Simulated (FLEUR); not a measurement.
### VO2: parallel and opposed starts

It takes space group P4_2/mnm (No. 136, tetragonal). Conventional cell: a = 4.530 Å, b = 4.530 Å, c = 2.869 Å, α = 90.00°, β = 90.00°, γ = 90.00°. V has 6 O at 1.90 to 1.95 Å nearest. O has 3 V at 1.90 to 1.95 Å nearest. Farther neighbours and most contacts between anions are not listed.

```yaml
method: PBE with U = 4.1 eV, J = 0.9 eV on V d; all-electron FLAPW, Dirac cores, scalar-relativistic bands
program: FLEUR MaX-R8.1
settings_of_one_run: kmax 4.4 1/bohr, gmax 13.2 1/bohr, muffin tin radii V: 2.24, O: 1.27 bohr, lmax V: [8, 6], O: [6, 4], hist occupations, smearing width 0.05 eV, mixer Anderson, mixing 0.05, max iterations 130, stop 0.0001 me/bohr³, collinear spin, 8×8×8 k-mesh, double counting FLL, mesh matched on, starting moments 2 2 0 0 0 0 μB
cost: 3 runs, 19 min in all on 4 MPI ranks of Arm Neoverse V1, shared host (the runs of this entry)
notes: The database entry behind the starting cell differs from later determinations by our own check (a about 0.6 % short). The run is spin-polarised, with a total moment of 2.00 μB a cell. Only 3 starts were tried; other patterns of signs, canted and longer-period orders were not.
lowest_state_found: ferromagnetic (initial ferro ++)
largest_site_spin_moment: 1.12 μB
next_finished_state: antiferromagnetic, 56.2 meV a seeded atom higher
spinless_run_over_the_lowest_under_a_u_no_clean_measure_of_the_moments: 373 meV a seeded atom
```

The lowest state found is ferromagnetic, reached from the start ferro ++, with moments up to 1.12 μB. The next finished state costs 56 meV a seeded atom.

[Logs and program files are shortened in this print: banners, set-up blocks, solver, clock and traceback lines can be left out without a mark of their own.]

[Logs are printed without paths, hosts, clocks, repeated set-up lines and the standing remarks that a program may print on its own settings, such as how far it seeks lower states.]

[Hosts, paths, dates, database ids (printed as entryN), source tags and the programs' standing remarks are cut or masked in the printed files.]

[Where a cell is said to come from a database of computed structures, the database is the Materials Project.]
